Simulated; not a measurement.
## Charge state −1 of P_Si in SiO2 (P3_121)

How does the lattice of SiO2 (P3_121) respond to P_Si at charge −1, and which states lie at the filling edge? The model is a cell of 72 host atoms with 1 Si taken out and 1 P put in.

Method: plane-wave PAW DFT, r2SCAN; relaxation and single points of a defect supercell at fixed charge in a uniform background.

## Step 1: The structure

The cell holds 72 atoms: 23 Si, 48 O and 1 P. Cell: a = 9.842 Å, b = 9.842 Å, c = 10.833 Å, α = 90.0°, β = 90.0°, γ = 120.0°. It derives from SiO2 (space group P3_121). Nearest the centre at fractional (0.266, 0.266, 0.500): P10 at 0.00 Å, O9 at 1.61 Å, O14 at 1.61 Å, O16 at 1.62 Å, O4 at 1.62 Å, Si30 at 3.06 Å, Si38 at 3.06 Å, Si12 at 3.06 Å. The cell carries charge −1.

The host's dielectric constants go in as inputs: (2.49, 2.49, 2.52) for the electrons alone, (4.64, 4.64, 4.86) with the ions, computed on the host (DFPT, PBEsol, on the r2SCAN cell), and a cell off the functional's own equilibrium shifts the ionic part.

The cell's shortest repeat is 9.8 Å.

## Step 2: Relaxing the atoms, r2SCAN

Each atom starts 0.05 Å or so off its site in a random direction: a symmetric start keeps its symmetry, and would miss off-centre moves and Jahn–Teller distortions. Forces are taken at one point at (¼, ¼, ¼). The cell holds 1 electron more than the neutral one, with a uniform background that keeps it neutral on the whole.

File qm1.relax/input.yaml:

```yaml
crystal:
  lattice:
    - [9.84220413, 0.0, 0.0]
    - [-4.92110207, 8.52359881, 0.0]
    - [0.0, 0.0, 10.83306953]
  atoms:
    - { symbol: Si, position: [0.26551436, 0.26551436, 0.0] }
    - { symbol: Si, position: [0.0, 0.23448564, 0.33333333] }
    - { symbol: Si, position: [0.23448564, 0.0, 0.16666667] }
    - { symbol: O, position: [0.13451903, 0.2066065, 0.39229212] }
    - { symbol: O, position: [0.2933935, 0.42791253, 0.05895878] }
    - { symbol: O, position: [0.07208747, 0.36548097, 0.22562545] }
    - { symbol: O, position: [0.2066065, 0.13451903, 0.10770788] }
    - { symbol: O, position: [0.36548097, 0.07208747, 0.27437455] }
    - { symbol: O, position: [0.42791253, 0.2933935, 0.44104122] }
    - { symbol: P, position: [0.26551436, 0.26551436, 0.5] }
    - { symbol: Si, position: [0.0, 0.23448564, 0.83333333] }
    - { symbol: Si, position: [0.23448564, 0.0, 0.66666667] }
    - { symbol: O, position: [0.13451903, 0.2066065, 0.89229212] }
    - { symbol: O, position: [0.2933935, 0.42791253, 0.55895878] }
    - { symbol: O, position: [0.07208747, 0.36548097, 0.72562545] }
    - { symbol: O, position: [0.2066065, 0.13451903, 0.60770788] }
    - { symbol: O, position: [0.36548097, 0.07208747, 0.77437455] }
    - { symbol: O, position: [0.42791253, 0.2933935, 0.94104122] }
    - { symbol: Si, position: [0.26551436, 0.76551436, 0.0] }
    - { symbol: Si, position: [0.0, 0.73448564, 0.33333333] }
    - { symbol: Si, position: [0.23448564, 0.5, 0.16666667] }
    - { symbol: O, position: [0.13451903, 0.7066065, 0.39229212] }
    - { symbol: O, position: [0.2933935, 0.92791253, 0.05895878] }
    - { symbol: O, position: [0.07208747, 0.86548097, 0.22562545] }
    - { symbol: O, position: [0.2066065, 0.63451903, 0.10770788] }
    - { symbol: O, position: [0.36548097, 0.57208747, 0.27437455] }
    - { symbol: O, position: [0.42791253, 0.7933935, 0.44104122] }
    - { symbol: Si, position: [0.26551436, 0.76551436, 0.5] }
    - { symbol: Si, position: [0.0, 0.73448564, 0.83333333] }
    - { symbol: Si, position: [0.23448564, 0.5, 0.66666667] }
    - { symbol: O, position: [0.13451903, 0.7066065, 0.89229212] }
    - { symbol: O, position: [0.2933935, 0.92791253, 0.55895878] }
    - { symbol: O, position: [0.07208747, 0.86548097, 0.72562545] }
    - { symbol: O, position: [0.2066065, 0.63451903, 0.60770788] }
    - { symbol: O, position: [0.36548097, 0.57208747, 0.77437455] }
    - { symbol: O, position: [0.42791253, 0.7933935, 0.94104122] }
    - { symbol: Si, position: [0.76551436, 0.26551436, 0.0] }
    - { symbol: Si, position: [0.5, 0.23448564, 0.33333333] }
    - { symbol: Si, position: [0.73448564, 0.0, 0.16666667] }
    - { symbol: O, position: [0.63451903, 0.2066065, 0.39229212] }
    - { symbol: O, position: [0.7933935, 0.42791253, 0.05895878] }
    - { symbol: O, position: [0.57208747, 0.36548097, 0.22562545] }
    - { symbol: O, position: [0.7066065, 0.13451903, 0.10770788] }
    - { symbol: O, position: [0.86548097, 0.07208747, 0.27437455] }
    - { symbol: O, position: [0.92791253, 0.2933935, 0.44104122] }
    - { symbol: Si, position: [0.76551436, 0.26551436, 0.5] }
    - { symbol: Si, position: [0.5, 0.23448564, 0.83333333] }
    - { symbol: Si, position: [0.73448564, 0.0, 0.66666667] }
    - { symbol: O, position: [0.63451903, 0.2066065, 0.89229212] }
    - { symbol: O, position: [0.7933935, 0.42791253, 0.55895878] }
    - { symbol: O, position: [0.57208747, 0.36548097, 0.72562545] }
    - { symbol: O, position: [0.7066065, 0.13451903, 0.60770788] }
    - { symbol: O, position: [0.86548097, 0.07208747, 0.77437455] }
    - { symbol: O, position: [0.92791253, 0.2933935, 0.94104122] }
    - { symbol: Si, position: [0.76551436, 0.76551436, 0.0] }
    - { symbol: Si, position: [0.5, 0.73448564, 0.33333333] }
    - { symbol: Si, position: [0.73448564, 0.5, 0.16666667] }
    - { symbol: O, position: [0.63451903, 0.7066065, 0.39229212] }
    - { symbol: O, position: [0.7933935, 0.92791253, 0.05895878] }
    - { symbol: O, position: [0.57208747, 0.86548097, 0.22562545] }
    - { symbol: O, position: [0.7066065, 0.63451903, 0.10770788] }
    - { symbol: O, position: [0.86548097, 0.57208747, 0.27437455] }
    - { symbol: O, position: [0.92791253, 0.7933935, 0.44104122] }
    - { symbol: Si, position: [0.76551436, 0.76551436, 0.5] }
    - { symbol: Si, position: [0.5, 0.73448564, 0.83333333] }
    - { symbol: Si, position: [0.73448564, 0.5, 0.66666667] }
    - { symbol: O, position: [0.63451903, 0.7066065, 0.89229212] }
    - { symbol: O, position: [0.7933935, 0.92791253, 0.55895878] }
    - { symbol: O, position: [0.57208747, 0.86548097, 0.72562545] }
    - { symbol: O, position: [0.7066065, 0.63451903, 0.60770788] }
    - { symbol: O, position: [0.86548097, 0.57208747, 0.77437455] }
    - { symbol: O, position: [0.92791253, 0.7933935, 0.94104122] }
  host:
    repeats: [2, 2, 2]
    atoms:
      - { symbol: Si, position: [0.53102872, 0.53102872, 0.0] }
      - { symbol: Si, position: [0.0, 0.46897128, 0.66666667] }
      # ... 7 more atoms of the perfect host
total_charge: -1
basis:
  ecutwfc: 500
  xc_grid: 2
hamiltonian:
  xc: r2scan
  pseudopotentials: { kind: paw, paw: { folder: soft_1 } }
kpoints:
  mp_grid: { grid: [1, 1, 1], shift: [0.25, 0.25, 0.25] }
scf:
  occupations: { method: fixed }
  max_iter: 100
output:
  forces: true
  charged_corrections:
    epsilon: [2.49, 2.49, 2.52]
    static_epsilon: [4.64, 4.64, 4.86]
    defect_position: [0.265514, 0.265514, 0.5]
relax:
  f_tol: 0.02
  max_steps: 80
  random_displacement: { amplitude: 0.05, seed: 8796 }
checkpoint:
  write: "../qm1.relax.run"
  compress: false
  write_wavefunctions: true
  write_every: 100000
```

Command:

```bash
dft run input.yaml --threads 4 --pin off --max-ram 15073MiB --backend cpu --events-out ev --progress --plain --runs-dir out
```

Numbers of over 12 decimals in the logs are rounded to 6 here.

Log:

```text
[... repeated set-up lines and file paths are left out, and long positions are rounded to six places ...]
Engine: dft, aarch64-unknown-linux-gnu
Pseudopotentials: kind: paw
Pseudopotential: Si, paw, valence charge 4, recommended cutoff 500 eV (meta_gga), soft_1/Si.paw
Pseudopotential: O, paw, valence charge 6, recommended cutoff 500 eV (meta_gga), soft_1/O.paw
Pseudopotential: P, paw, valence charge 5, recommended cutoff 500 eV (meta_gga), soft_1/P.paw
Functional definition: r2SCAN
  parameter k0 = 0.174
  parameter k1 = 0.065
  parameter a1 = 4.9479
  exchange = r2scan_x(k0 = k0, k1 = k1, a1 = a1)
  correlation = r2scan_c
Crystal: 72 atoms, lattice volume = 908.797 Å³
Basis set: ecut = 500 eV, 23025 PW (Γ), exchange–correlation on 144×144×160 points (8 copies of the dense FFT grid, shifted against one another)
Bands: 265, of which v1, the nominal top of the filled ones, is band 193 counted from 1 (192 counted from 0)
Symmetry: 1 space group operations
k-points: 1
Non-local potential: Si, projectors of the file, l = 0: 2, l = 1: 2, l = 2: 1
Non-local potential: O, projectors of the file, l = 0: 2, l = 1: 2, l = 2: 1
Non-local potential: P, projectors of the file, l = 0: 2, l = 1: 2, l = 2: 1
PAW form: soft (Blöchl's): semilocal exchange-correlation on the pseudo side does not see the compensation charge
PAW frozen core: Si, regenerated for the run's functional (the file was generated under x = pbe(κ = 0.804, μ = 0.219515), c = pbe(β = 0.066725))
PAW frozen core: O, regenerated for the run's functional (the file was generated under x = pbe(κ = 0.804, μ = 0.219515), c = pbe(β = 0.066725))
PAW frozen core: P, regenerated for the run's functional (the file was generated under x = pbe(κ = 0.804, μ = 0.219515), c = pbe(β = 0.066725))
PAW one-centre angular grid: Si, 302 points (default); XC on 160 Gauss nodes
PAW one-centre angular grid: O, 302 points (default); XC on 160 Gauss nodes
PAW one-centre angular grid: P, 302 points (default); XC on 160 Gauss nodes
Initial density: superposition of atomic densities (chi_scale 0.1, normalization cell, long waves kept (reshape's long-wave potential 0.07 eV rms))
Initial wavefunctions: pseudopotential atomic-orbital guess
Functional: x = r2scan, c = r2scan; τ floored in thin density (d = 2e-4 eV/Å³)
SCF iter   1: F=—  HF=-42849.485973 eV  |F-HF|=—  |Δ(HF+E_count)|=         —  Δρ=1.25e-1  dr2=1.32e2  dr2_τ=1.59e1  ethr=3.10e-3  ⟨swp⟩=5.0  Hψ=869  notcnv=0  defer=68
preconditioner: auto → Resta (q_TF=auto, 2.365 Å⁻¹)  ε∞=2.9  [insulator: Δε(μ)=0.547 eV  Ē_g=15.124 eV  n_scr=212 (ndim 8)  ℏωp=21.0 eV  f_vac=0.004  ε∞_Penn≈2.9]
SCF iter   2: F=—  HF=-42820.490192 eV  |F-HF|=—  |Δ(HF+E_count)|=    2.90e1  Δρ=4.34e-2  dr2=9.28e0  dr2_τ=2.64e0  ethr=3.10e-3  ⟨swp⟩=4.0  Hψ=620  notcnv=0  defer=70
SCF iter   3: F=—  HF=-42823.075515 eV  |F-HF|=—  |Δ(HF+E_count)|=    2.59e0  Δρ=2.22e-2  dr2=2.76e0  dr2_τ=2.01e-1  ethr=2.40e-3  ⟨swp⟩=3.0  Hψ=280  notcnv=0  defer=70
SCF iter   4: F=—  HF=-42823.910205 eV  |F-HF|=—  |Δ(HF+E_count)|=   8.35e-1  Δρ=1.39e-2  dr2=3.12e0  dr2_τ=1.75e-1  ethr=7.16e-4  ⟨swp⟩=5.0  Hψ=407  notcnv=0  defer=69
SCF iter   5: F=—  HF=-42823.495179 eV  |F-HF|=—  |Δ(HF+E_count)|=   4.15e-1  Δρ=1.76e-3  dr2=2.94e-2  dr2_τ=2.54e-3  ethr=7.16e-4  ⟨swp⟩=4.0  Hψ=428  notcnv=0  defer=70
SCF iter   6: F=—  HF=-42823.502399 eV  |F-HF|=—  |Δ(HF+E_count)|=   7.22e-3  Δρ=8.53e-4  dr2=5.03e-3  dr2_τ=7.00e-4  ethr=7.62e-6  ⟨swp⟩=4.0  Hψ=398  notcnv=0  defer=70
SCF iter   7: F=—  HF=-42823.505226 eV  |F-HF|=—  |Δ(HF+E_count)|=   2.83e-3  Δρ=3.18e-4  dr2=1.13e-3  dr2_τ=1.02e-4  ethr=1.30e-6  ⟨swp⟩=2.0  Hψ=460  notcnv=0  defer=70
SCF iter   8: F=—  HF=-42823.505163 eV  |F-HF|=—  |Δ(HF+E_count)|=   6.28e-5  Δρ=1.04e-4  dr2=1.37e-4  dr2_τ=8.25e-6  ethr=2.92e-7  ⟨swp⟩=3.0  Hψ=391  notcnv=0  defer=70
SCF iter   9: F=—  HF=-42823.505179 eV  |F-HF|=—  |Δ(HF+E_count)|=   1.55e-5  Δρ=4.84e-5  dr2=1.69e-5  dr2_τ=1.82e-6  ethr=3.55e-8  ⟨swp⟩=3.0  Hψ=391  notcnv=0  defer=70
SCF iter  10: F=-42823.505177 eV  HF=-42823.505177 eV  |F-HF|=1.35e-7  |Δ(HF+E_count)|=   1.59e-6  Δρ=1.14e-5  dr2=9.62e-7  dr2_τ=1.26e-7  ethr=2.59e-9  ⟨swp⟩=6.0  Hψ=888  notcnv=0
SCF 1 converged in 10 iterations: F = -42823.505177 eV  dr2 = 9.62e-7
  greatest PAW one-centre occupation: 0.882 electrons in one spin orbital (limit 2), on the O atom at site 8 (counted from 0), in its partial waves of l = 0
relax step   1: F+E_penalty+E_count = -42823.50517744 eV  Δ(F+E_penalty+E_count) = +0.000e0 eV  max|allowed force component| = 4.564e0 eV/Å  Δτ_max = 0.0000 Å  (10 SCF iters, dr2 threshold 1.00e-5 eV, accepted)
[... the SCF cycles and remarks between the steps are left out from here to the last step ...]
relax step   2: F+E_penalty+E_count = -42825.29957164 eV  Δ(F+E_penalty+E_count) = -1.794e0 eV  max|allowed force component| = 2.798e0 eV/Å  Δτ_max = 0.0364 Å  (6 SCF iters, dr2 threshold 1.00e-4 eV, accepted)
relax step   3: F+E_penalty+E_count = -42827.47646429 eV  Δ(F+E_penalty+E_count) = -2.177e0 eV  max|allowed force component| = 2.995e0 eV/Å  Δτ_max = 0.2000 Å  (8 SCF iters, dr2 threshold 1.00e-4 eV, accepted)
relax step   4: F+E_penalty+E_count = -42828.39937636 eV  Δ(F+E_penalty+E_count) = -9.229e-1 eV  max|allowed force component| = 1.328e0 eV/Å  Δτ_max = 0.1970 Å  (6 SCF iters, dr2 threshold 1.00e-4 eV, accepted)
relax step   5: F+E_penalty+E_count = -42828.53153895 eV  Δ(F+E_penalty+E_count) = -1.322e-1 eV  max|allowed force component| = 2.683e0 eV/Å  Δτ_max = 0.1101 Å  (6 SCF iters, dr2 threshold 1.00e-4 eV, accepted)
relax step   6: F+E_penalty+E_count = -42829.08299512 eV  Δ(F+E_penalty+E_count) = -5.515e-1 eV  max|allowed force component| = 9.054e-1 eV/Å  Δτ_max = 0.2000 Å  (7 SCF iters, dr2 threshold 1.00e-4 eV, accepted)
relax step   7: F+E_penalty+E_count = -42829.23547878 eV  Δ(F+E_penalty+E_count) = -1.525e-1 eV  max|allowed force component| = 1.306e0 eV/Å  Δτ_max = 0.0888 Å  (6 SCF iters, dr2 threshold 9.34e-5 eV, accepted)
relax step   8: F+E_penalty+E_count = -42829.35097941 eV  Δ(F+E_penalty+E_count) = -1.155e-1 eV  max|allowed force component| = 1.208e0 eV/Å  Δτ_max = 0.1235 Å  (6 SCF iters, dr2 threshold 1.00e-4 eV, accepted)
relax step   9: F+E_penalty+E_count = -42829.71940906 eV  Δ(F+E_penalty+E_count) = -3.684e-1 eV  max|allowed force component| = 9.451e-1 eV/Å  Δτ_max = 0.2000 Å  (7 SCF iters, dr2 threshold 1.00e-4 eV, accepted)
relax step  10: F+E_penalty+E_count = -42829.87756580 eV  Δ(F+E_penalty+E_count) = -1.582e-1 eV  max|allowed force component| = 9.392e-1 eV/Å  Δτ_max = 0.1950 Å  (7 SCF iters, dr2 threshold 1.00e-4 eV, accepted)
[...]
relax step  23: F+E_penalty+E_count = -42830.57710525 eV  Δ(F+E_penalty+E_count) = -1.523e-3 eV  max|allowed force component| = 5.639e-2 eV/Å  Δτ_max = 0.0322 Å  (7 SCF iters, dr2 threshold 7.47e-7 eV, accepted)
relax step  24: F+E_penalty+E_count = -42830.57779250 eV  Δ(F+E_penalty+E_count) = -6.872e-4 eV  max|allowed force component| = 7.424e-2 eV/Å  Δτ_max = 0.0236 Å  (6 SCF iters, dr2 threshold 3.18e-6 eV, accepted)
relax step  25: F+E_penalty+E_count = -42830.57693598 eV  Δ(F+E_penalty+E_count) = +8.565e-4 eV  max|allowed force component| = 1.740e-1 eV/Å  Δτ_max = 0.0253 Å  (6 SCF iters, dr2 threshold 5.51e-6 eV, rejected (line search))
relax step  26: F+E_penalty+E_count = -42830.57911158 eV  Δ(F+E_penalty+E_count) = -1.319e-3 eV  max|allowed force component| = 7.233e-2 eV/Å  Δτ_max = 0.0123 Å  (7 SCF iters, accepted)
relax step  27: F+E_penalty+E_count = -42830.57861995 eV  Δ(F+E_penalty+E_count) = +4.916e-4 eV  max|allowed force component| = 7.987e-2 eV/Å  Δτ_max = 0.0218 Å  (6 SCF iters, dr2 threshold 4.97e-6 eV, rejected (line search))
relax step  28: F+E_penalty+E_count = -42830.57997591 eV  Δ(F+E_penalty+E_count) = -8.643e-4 eV  max|allowed force component| = 7.183e-2 eV/Å  Δτ_max = 0.0106 Å  (7 SCF iters, accepted)
relax step  29: F+E_penalty+E_count = -42830.58050057 eV  Δ(F+E_penalty+E_count) = -5.247e-4 eV  max|allowed force component| = 3.429e-2 eV/Å  Δτ_max = 0.0237 Å  (7 SCF iters, dr2 threshold 4.90e-6 eV, accepted)
SCF iter   1: F=—  HF=-42830.578520 eV  |F-HF|=—  |Δ(HF+E_count)|=         —  Δρ=5.90e-4  dr2=2.10e-3  dr2_τ=3.03e-2  ethr=5.57e-6  ⟨swp⟩=6.0  Hψ=531  notcnv=0  defer=70
SCF iter   2: F=—  HF=-42830.580121 eV  |F-HF|=—  |Δ(HF+E_count)|=   1.60e-3  Δρ=3.57e-4  dr2=8.27e-4  dr2_τ=3.65e-5  ethr=5.43e-7  ⟨swp⟩=2.0  Hψ=458  notcnv=0  defer=70
SCF iter   3: F=—  HF=-42830.579989 eV  |F-HF|=—  |Δ(HF+E_count)|=   1.32e-4  Δρ=1.46e-4  dr2=1.24e-4  dr2_τ=2.03e-5  ethr=2.14e-7  ⟨swp⟩=2.0  Hψ=381  notcnv=0  defer=70
SCF iter   4: F=—  HF=-42830.579982 eV  |F-HF|=—  |Δ(HF+E_count)|=   7.32e-6  Δρ=6.16e-5  dr2=1.76e-5  dr2_τ=1.84e-6  ethr=3.22e-8  ⟨swp⟩=2.0  Hψ=348  notcnv=0  defer=68
SCF iter   5: F=—  HF=-42830.580724 eV  |F-HF|=—  |Δ(HF+E_count)|=   7.42e-4  Δρ=2.11e-5  dr2=3.54e-6  dr2_τ=4.31e-7  ethr=4.55e-9  ⟨swp⟩=3.0  Hψ=382  notcnv=0  defer=67
SCF iter   6: F=—  HF=-42830.580724 eV  |F-HF|=—  |Δ(HF+E_count)|=   5.93e-7  Δρ=7.64e-6  dr2=3.79e-7  dr2_τ=4.21e-8  ethr=9.17e-10  ⟨swp⟩=3.0  Hψ=352  notcnv=0  defer=67
SCF iter   7: F=-42830.580724 eV  HF=-42830.580724 eV  |F-HF|=1.06e-8  |Δ(HF+E_count)|=   5.89e-8  Δρ=2.91e-6  dr2=5.05e-8  dr2_τ=4.30e-9  ethr=2.59e-11  ⟨swp⟩=6.0  Hψ=933  notcnv=0
SCF 30 converged in 7 iterations: F = -42830.580724 eV  dr2 = 5.05e-8
relax step  30: F+E_penalty+E_count = -42830.58072376 eV  Δ(F+E_penalty+E_count) = -2.232e-4 eV  max|allowed force component| = 1.276e-2 eV/Å  Δτ_max = 0.0092 Å  (7 SCF iters, accepted)
NSCF: frozen V_eff on 1 k-points
the band table was solved once a step of the walk had ended and its energy, with any forces and stress, was formed, with the checks that follow a solve (1427 applications of the Hamiltonian). They found nothing against the state; [...]
iter 1 solved again at ethr=1.31e-11 eV; its pass at ethr=3.10e-3 eV (dr2=5.06e-8 eV) is discarded
SCF iter   1: F=—  HF=-42830.580724 eV  |F-HF|=—  |Δ(HF+E_count)|=         —  Δρ=2.91e-6  dr2=5.05e-8  dr2_τ=4.29e-9  ethr=1.31e-11  ⟨swp⟩=1.0  Hψ=736  notcnv=0
SCF iter   2: F=-42830.580724 eV  HF=-42830.580724 eV  |F-HF|=2.40e-10  |Δ(HF+E_count)|=  1.31e-10  Δρ=1.37e-6  dr2=1.23e-8  dr2_τ=5.65e-10  ethr=1.31e-11  ⟨swp⟩=4.0  Hψ=668  notcnv=0
SCF 31 converged in 2 iterations: F = -42830.580724 eV  dr2 = 1.23e-8
NSCF: frozen V_eff on 1 k-points
the band table was solved once a step of the walk had ended and its energy, with any forces and stress, was formed, with the checks that follow a solve (934 applications of the Hamiltonian). They found nothing against the state; [...]
SCF converged after 2 iterations
Free energy (F): -42830.580724 eV
Harris-Foulkes:  -42830.580724 eV  (|F-HF|=2.40e-10)
Internal energy: -42830.580724 eV  (E = F + TS)
E sigma→0 (E₀):  -42830.580724 eV
Fermi energy:    5.605382 eV
--- Per-component energies (eV) ---
  E_band       = -1921.128976
  E_kinetic    = 9438.444513
  E_local      = -23511.338924  (includes V_loc(G=0)·N_el)
  E_nonlocal   = 3003.221959
  E_hartree    = 8641.542091
  E_xc         = -4745.030898
  E_vxc        = -6249.213181  (∫ρ·V_xc dr)
  E_paw        = -20451.740935  (= ΣΔE_a)
  E_vpaw       = -2275.933125  (= ΣTr[D̂ρ^β])
  E_aug_tail   = 0.013554  (compensation charges beyond the density's cutoff)
  E_vtau       = 390.592321  (kinetic-family band-sum trace: ∫τ·v_τ [+ j·A + Jᵃ·Aᵃ] dr)
  E_ewald      = -15202.310107
  E_core_change = -3.381978  (= ΣΔE_core)
  E_smearing   = -0.000000  (= −TS)
  E_closure    = 0.000000  (closes the sum)
  E_deformation_potential = -11.841521  (in the stress; not in F)
  Σ components = -42830.580724   (vs F -42830.580724, Δ=0.00e0)
--- Forces (eV/Å), atoms counted from 1 ---
  atom   1  Si     0.00229895    -0.00047834     0.00595893
  atom   2  Si     0.00643902     0.00032435     0.00373294
  [... 1 atom left out ...]
  atom   4  O     -0.00782051     0.00707576     0.00592829
  [... 4 atoms left out ...]
  atom   9  O      0.00277208     0.00057839     0.00514950
  atom  10  P      0.00751356     0.00027613    -0.01278386
  [... 1 atom left out ...]
  atom  12  Si    -0.00123649     0.00643266     0.00166050
  [... 1 atom left out ...]
  atom  14  O     -0.00360223     0.00310306    -0.00389927
  [... 1 atom left out ...]
  atom  16  O     -0.00133876    -0.00607074     0.00065622
  [... 13 atoms left out ...]
  atom  30  Si    -0.00185975    -0.00581002    -0.00678006
  [... 1 atom left out ...]
  atom  32  O      0.00226364    -0.00269704    -0.00135384
  [... 5 atoms left out ...]
  atom  38  Si    -0.00308931     0.00223951     0.00251567
  [... 34 atoms left out ...]
  max |Σ_I F_I| component: 2.06e-3 eV/Å
--- Charged-cell corrections in eV (Makov–Payne, q = -1.000 e, ε = [4.640, 4.640, 4.860]) ---
  F (periodic)     = -42830.580724  (uncorrected; the corrections below are reported, never added to it)
  E_corr1          = +0.447975  (monopole, q²α_M/2ε̄L, of the cell on which ε is isotropic)
  F Makov-Payne    = -42830.132749  (F + E_corr1; no measured alignment; for a localised charge, not one spread in a band: unchecked)
  no potential alignment in this run, which stands beside a crystal: run the host's input off dft write-host-input, and read the two finished runs by dft place-levels (neither reads a slab, a wire or a sheet, whose cell leaves a vacuum)
--- Band table (eV) ---
  k-point 0: bands = ["-18.2661", "-18.1016", "-18.0670", "-18.0312", [... 257 left out ...] "14.9104", "14.9435", "15.0152", "15.0886"]
--- Relaxed structure (30 steps of the walk, 28 accepted, 0 SCFs on fresh bases) ---
  F+E_penalty+E_count = -42830.58072376 eV   max|allowed force component| = 1.276e-2 eV/Å
  atoms:
    - { symbol: Si, position: [0.263794, 0.264307, -0.002166] }
    - { symbol: Si, position: [0.000797, 0.216265, 0.324999] }
    [... 1 atom left out ...]
    - { symbol: O, position: [0.127718, 0.167787, 0.359763] }
    [... 4 atoms left out ...]
    - { symbol: O, position: [0.416715, 0.310169, 0.447985] }
    - { symbol: P, position: [0.251058, 0.289882, 0.503473] }
    [... 1 atom left out ...]
    - { symbol: Si, position: [0.230731, 0.005898, 0.654155] }
    [... 1 atom left out ...]
    - { symbol: O, position: [0.346703, 0.409174, 0.634359] }
    [... 1 atom left out ...]
    - { symbol: O, position: [0.193500, 0.124413, 0.579619] }
    [... 13 atoms left out ...]
    - { symbol: Si, position: [0.249387, 0.491285, 0.681348] }
    [... 1 atom left out ...]
    - { symbol: O, position: [0.279626, 0.904895, 0.565792] }
    [... 5 atoms left out ...]
    - { symbol: Si, position: [0.490097, 0.247754, 0.344018] }
    [... 34 atoms left out ...]
```

Wall time 7.7 min (4 threads of Arm Neoverse V2, shared host); peak memory 2.1 GiB.

(Part 1 of 2 ends here.)

[Logs are printed without paths, hosts, clocks, repeated set-up lines and the standing remarks that a program may print on its own settings, such as how far it seeks lower states.]

[Hosts, paths, dates, database ids (printed as entryN), source tags and the programs' standing remarks are cut or masked in the printed files.]

[A defect's name tells the site on which it was built; relaxed atoms can leave that site.]

[For some hosts the program warned that the k-mesh of the response run may be too coarse for force constants and the static dielectric constant; such warnings are not shown here.]
